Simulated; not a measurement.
# K3YF6 (P2_1/c): V_K (site 2), q = +1, part 2 of 2

How does the lattice of K3YF6 (P2_1/c) respond to V_K (site 2) at charge +1, and which states lie at the filling edge? The model is a cell of 60 host atoms with 1 K taken out.

Plane-wave PAW DFT, PBEsol; relaxation and single points of a defect supercell at fixed charge in a uniform background.

So far: Starting point; Geometry, PBEsol.

## 3. Single point on the relaxed structure

Level of this step: plane-wave PAW DFT, PBEsol; single point of a charged defect supercell on the structure relaxed with PBEsol.

Defect states can disperse in a cell of this size, so the energy is taken again at a 2×2×2 shifted mesh, on the relaxed structure. This run also reports how far each state near the gap is spread, and the spin density at the nuclei.

The sampling is now a 2×2×2 shifted mesh.

File qp1_M2.point/input.yaml:

```yaml
crystal:
  checkpoint: "../qp1_M2.relax.run"
  host: checkpoint
total_charge: 1
basis:
  ecutwfc: 420
  xc_grid: 2
hamiltonian:
  xc: pbesol
kpoints:
  mp_grid: { grid: [2, 2, 2], shift: [0.5, 0.5, 0.5] }
magnetization:
  spin_polarized: true
  initial_magnetization: 2
  spin_locking: { lock_magnetization: hard }
scf:
  occupations: { method: fermi_dirac, width: 0.01 }
  max_iter: 80
output:
  forces: true
  eigenvalues: true
  charged_corrections:
    epsilon: [2.04, 2.03, 2.02]
    static_epsilon: [[8.87, 0.0, -5.17], [0.0, 8.32, 0.0], [-5.17, 0.0, 21.25]]
    defect_position: [0.425375, 0.127711, 0.742106]
  eigenstates: { localisation: true }
  populations: true
  efg: {}
checkpoint:
  read: "../qp1_M2.relax.run"
  write: "../qp1_M2.point.run"
  compress: false
  write_wavefunctions: false
  write_every: 100000
```

Started as:

```console
$ dft run input.yaml --threads 4 --pin off --max-ram 7536MiB --backend cpu --events-out ev --progress --plain --runs-dir out
```

Numbers of over 12 decimals in the logs are rounded to 6 here.

Log:

```text
[...]
crystal.checkpoint: the structure is that of <dir>, a `relax` run, at its step 10: its result, under pbesol at a charge of 1 e; 59 atoms read, 0 with a starting moment; crystal.structure_sha256 for this input is
Y: output.efg is read without spin–orbit coupling, which moves field gradients at and beside such atoms by some per cent and up to a factor of two; PAW files take it under magnetization.noncollinear and magnetization.spin_orbit
[...]
Crystal: 59 atoms, lattice volume = 1104.709 Å³
Basis set: ecut = 420 eV, 21597 PW (Γ), exchange–correlation on 192×128×150 points (8 copies of the dense FFT grid, shifted against one another)
Bands: 295, of which v1, the nominal top of the filled ones, is band 235 counted from 1 (234 counted from 0)
Symmetry: 1 space group operations
[...]
k-points: 4 of 8 (time reversal used)
[...]
Stability of the state it starts from, as read at its close in the collinear treatment: not read negative (Ritz values of 1 − χ₀K, real part plus size of imaginary part, from 0.87 to 1.3, by its mixing steps under no symmetry); [...]
Starting moments: Σ|m| = 2 μB on 59 of 59 sites; this step starts from the density that it was given
[...]
iter 1 solved again at ethr=3.21e-5 eV; its pass at ethr=3.10e-3 eV (dr2=1.51e-1 eV) is discarded
[...]
SCF iter  48: F=-77452.307244 eV  HF=-77452.307244 eV  |F-HF|=6.98e-10  |Δ(HF+E_count)|=  4.37e-11  Δρ=4.29e-7 (↑1.72e-7 ↓4.29e-7)  dr2=1.15e-9  dr2_m=5.41e-10  M=2.000 μB ∫|m|=2.149 μB  ethr=1.00e-12  ⟨swp⟩=1.5  Hψ=2730  notcnv=0
SCF 1 converged in 48 iterations: F = -77452.307244 eV  dr2 = 1.15e-9
[...]
SCF converged after 48 iterations
[...]
Magnetization: 2.0000 μB (236.0000 up, 234.0000 down)
Absolute magnetization: 2.1496 μB (∫|ρ↑−ρ↓|, with the PAW one-centre terms)
[...]
Per-site moments (μB) at R_I (Å): [(1.8408560167170313e-5, 1.082948), (0.000259325, 1.052004), (-3.110699273217944e-5, 1.081540), [... 56 left out ...]
Free energy (F): -77452.307244 eV
[...]
Internal energy: -77452.276183 eV  (E = F + TS)
E sigma→0 (E₀):  -77452.291713 eV
Entropy (-TS):   -0.031060 eV (-0.526 meV/atom)
Fermi energy:    0.536283 (↑ 4.034070, ↓ 0.536283) eV
[...]
--- Forces (eV/Å), atoms counted from 1 ---
  atom   1  K      0.00819583    -0.00353577     0.00090558
  atom   2  K      0.00526801     0.00337320     0.00089982
  [... 10 atoms left out ...]
  atom  13  K     -0.00244994     0.00036930     0.00094027
  [... 2 atoms left out ...]
  atom  16  K      0.01278022     0.00235955     0.00491128
  [... 14 atoms left out ...]
  atom  31  F      0.00700566     0.00182779    -0.00349510
  [... 2 atoms left out ...]
  atom  34  F     -0.00691624     0.01391843    -0.00326125
  [... 2 atoms left out ...]
  atom  37  F      0.00324350    -0.01234877     0.00595752
  [... 2 atoms left out ...]
  atom  40  F     -0.00045554    -0.00407518    -0.00181192
  [... 2 atoms left out ...]
  atom  43  F      0.00151925     0.00323328     0.00230435
  [... 5 atoms left out ...]
  atom  49  F      0.00105005     0.00650092    -0.00218361
  [... 4 atoms left out ...]
  atom  54  F     -0.01103990     0.00989722     0.00313458
  [... 3 atoms left out ...]
  atom  58  F      0.00052133     0.00472665    -0.00037686
  [... 1 atom left out ...]
  max |Σ_I F_I| component: 1.92e-5 eV/Å
--- PAW observables at the nuclei: V_zz in 10²¹ V/m², potentials from the cell's mean, atoms counted from 1 ---
  [... 24 lines on atoms farther from the defect left out ...]
  atom  13  K  V_zz =    -0.926817   η = 0.7638   by run symmetry: allowed
            electrostatic potential = -2064.268371 V   contact ρ = 34664.998036 e/Å³   contact ρ_s (e/Å³): all electrons -0.009498, valence -0.008314
  [... 4 lines on atoms farther from the defect left out ...]
  atom  16  K  V_zz =    -1.193634   η = 0.5086   by run symmetry: allowed
[...]
atom  31  F  V_zz =    +2.238321   η = 0.2889   by run symmetry: allowed
[...]
atom  34  F  V_zz =    +3.499821   η = 0.2718   by run symmetry: allowed
[...]
atom  37  F  V_zz =    +4.667970   η = 0.1328   by run symmetry: allowed
[...]
atom  40  F  V_zz =    +0.842906   η = 0.7616   by run symmetry: allowed
[...]
atom  43  F  V_zz =    +1.288989   η = 0.6590   by run symmetry: allowed
[...]
atom  49  F  V_zz =    +1.094011   η = 0.6433   by run symmetry: allowed
[...]
atom  54  F  V_zz =    +3.832354   η = 0.1544   by run symmetry: allowed
[...]
atom  58  F  V_zz =    +0.588736   η = 0.8606   by run symmetry: allowed
[...]
--- Charged-cell corrections in eV (Makov–Payne, q = +1.000 e, ε = [2.040, 2.030, 2.020] of the electrons, [[8.870, 0.000, -5.170], [0.000, 8.320, 0.000], [-5.170, 0.000, 21.250]] with the ions) ---
[...]
F Makov-Payne    = n/a  (the rows are of the electrons' constant alone; dft place-levels tells what screens the charge)
[...]
--- Band table (eV; the first three rows and the last of 8) ---
[...]
[... further k-points left out ...]
--- Löwdin populations: 59 sites ---
  site symbol       q [e]    m [muB]
     0      K      8.1361    -0.0007
     1      K      8.1310    -0.0003
  [... 10 atoms left out ...]
    12      K      8.1367    -0.0001
  [... 2 atoms left out ...]
    15      K      8.1377     0.0001
  [... 14 atoms left out ...]
    30      F      7.5375     0.0745
  [... 2 atoms left out ...]
    33      F      7.5229     0.1093
  [... 2 atoms left out ...]
    36      F      7.5036     0.1379
  [... 2 atoms left out ...]
    39      F      7.5593     0.0541
  [... 2 atoms left out ...]
    42      F      7.5569     0.0568
  [... 5 atoms left out ...]
    48      F      7.5631     0.0419
  [... 4 atoms left out ...]
    53      F      7.5145     0.1134
  [... 3 atoms left out ...]
    57      F      7.5758     0.0238
  [... 1 atom left out ...]
  spilling = 0.003394 (of n_electrons = 470.000000)
```

Elapsed: 3.3 min, on 4 threads of Intel Xeon 6975P-C (Granite Rapids), shared host; peak memory 6.1 GiB; 12 min of CPU time.

In the SCF lines HF is the Harris–Foulkes energy and dr2 the Hartree energy of the density residual, in eV; the loop may stop once dr2 is under the threshold and the program's other checks hold. Hψ counts applications of the Hamiltonian.

Under PBEsol at a 2×2×2 shifted mesh the largest force component on this structure is 0.03 eV/Å.

States next to the filling edge at the first k-point, on the run's own zero (eigenstates.tsv). The participation number counts the atoms that a state is spread over, of 59; bands count from 0.

```csv
spin,band,energy (eV),occupation,participation,largest share on,share
down,229,0.495,0.98,20.6,F27,0.10
down,230,0.503,0.96,23.5,F27,0.09
down,231,0.510,0.93,26.0,F39,0.07
down,232,0.518,0.86,28.5,F47,0.06
down,233,0.527,0.72,21.3,F39,0.08
down,234,0.538,0.46,17.5,F37,0.14
down,235,0.546,0.28,22.7,F38,0.08
down,236,7.904,0.00,50.5,F31,0.03
down,237,8.086,0.00,53.5,F31,0.03
down,238,8.957,0.00,32.3,Y19,0.08
down,239,9.090,0.00,34.7,Y22,0.08
up,230,0.399,1.00,19.2,F51,0.11
up,231,0.402,1.00,24.1,F51,0.08
up,232,0.406,1.00,23.2,F50,0.08
up,233,0.416,1.00,18.0,F58,0.11
up,234,0.427,1.00,13.9,F56,0.16
up,235,0.438,1.00,11.0,F51,0.20
up,236,7.891,0.00,50.0,F31,0.04
up,237,8.074,0.00,53.3,F31,0.03
up,238,8.938,0.00,32.1,Y19,0.08
up,239,9.076,0.00,35.6,Y22,0.08
up,240,9.136,0.00,21.9,Y19,0.15
```

Valence electrons by atom (Löwdin), nearest atoms first, with the excess over far atoms of the same element, which can also hold differences between inequivalent host sites (the log counts sites from 0):

```csv
atom,distance from the centre (Å),electrons,excess
F31,2.87,7.538,-0.025
F37,2.88,7.504,-0.059
F54,2.92,7.515,-0.048
F34,3.16,7.523,-0.039
F58,3.34,7.576,0.014
F40,3.35,7.559,-0.003
F49,3.41,7.563,0.001
K13,3.54,8.137,-0.003
```

The largest moments in the atoms' spheres: F37 0.13, F54 0.10, F47 0.10, F34 0.10, F38 0.10, F55 0.09 μB.

Isotropic hyperfine couplings from the contact spin densities (Fermi contact term with core polarisation, no dipolar part), the largest:

```csv
atom,isotope,distance from the centre (Å),contact spin density (e/Å³),A (MHz)
F37,19F,2.88,0.0182,5.7
F47,19F,5.50,0.0167,5.2
F34,19F,3.16,0.0162,5.1
F54,19F,2.92,0.0158,4.9
F38,19F,5.20,0.0151,4.7
F55,19F,5.62,0.0140,4.4
F26,19F,5.53,0.0116,3.6
F25,19F,5.44,0.0106,3.3
F28,19F,5.17,0.0104,3.3
F31,19F,2.87,0.00964,3.0
```

From the caveats of place-levels on the PBEsol run of this state at a 2×2×2 shifted mesh, each cut to its opening words:

- charge +1 (2 μB): it parts from the run at its places by a charge that spreads by about 3.6 Å along one vector (1.4 Å or more is wide), by its potential at epsilon [2.04, 2.03, [...]
- charge +1 (2 μB): a band-filling correction moves a carrier to the host's band edge, which changes its energy by -0.070 eV
- charge +1 (2 μB): its displacements don't fall off away from the defect: farther atoms stand 0.076 Å off the host's places

## 4. Summary of results

```
charge                                                                 : +1
total moment                                                           : 2.00 μB, locked in the input
energy gained in the first finished relaxation of this state as set up : 0.73 eV, from the randomly displaced start
largest displacement from the ideal sites                              : 0.55 Å
atoms nearest to the centre                                            : F 2.87, F 2.88, F 2.92, F 3.16, F 3.34, F 3.35, F 3.41 Å
states at the filling edge                                             : filled in part
largest moment in an atom's sphere                                     : 0.13 μB on F37
```

In words: At charge +1 the cell relaxes by 0.73 eV from its start (a figure that depends in part on that start) in its first finished relaxation; after the last one (PBEsol) atoms stand up to 0.55 Å from the ideal sites. place-levels (PBEsol) holds charge +1 at 2 μB (lowest) and 0 μB (0.05 eV over the lowest), and puts (+1/0) at 0.00 eV (with band filling) above the valence top, with a gap of 6.62 eV. The energy fell by 0.726 eV from the randomly displaced start; against the sites as typed, F34 ends farthest off, by 0.55 Å, once the mean shift is taken out. Against a neutral run at the same places, place-levels reads the difference in charge as wide (3.62 Å where it is widest against the cell, wide from 1.44 Å); the carrier so read can be that of either run. Under PBEsol at a 2×2×2 shifted mesh, some levels at the filling edge are filled in part, under a smearing of 0.01 eV. Under PBEsol at a 2×2×2 shifted mesh, the place-levels run that reads this state adds a band-filling term of -0.07 eV, which it does where it finds carriers beyond a band edge of the host. Under PBEsol the spin or a carrier reads as spread out; as far as it is, those hyperfine couplings shrink as the cell grows and aren't those of a centre alone. Keep in mind: PBEsol makes the gap too small and tends to spread out bound carriers.

[Logs are printed without paths, hosts, clocks, repeated set-up lines and the standing remarks that a program may print on its own settings, such as how far it seeks lower states.]

[Hosts, paths, dates, database ids (printed as entryN), source tags and the programs' standing remarks are cut or masked in the printed files.]

[A defect's name tells the site on which it was built; relaxed atoms can leave that site.]

[For some hosts the program warned that the k-mesh of the response run may be too coarse for force constants and the static dielectric constant; such warnings are not shown here.]
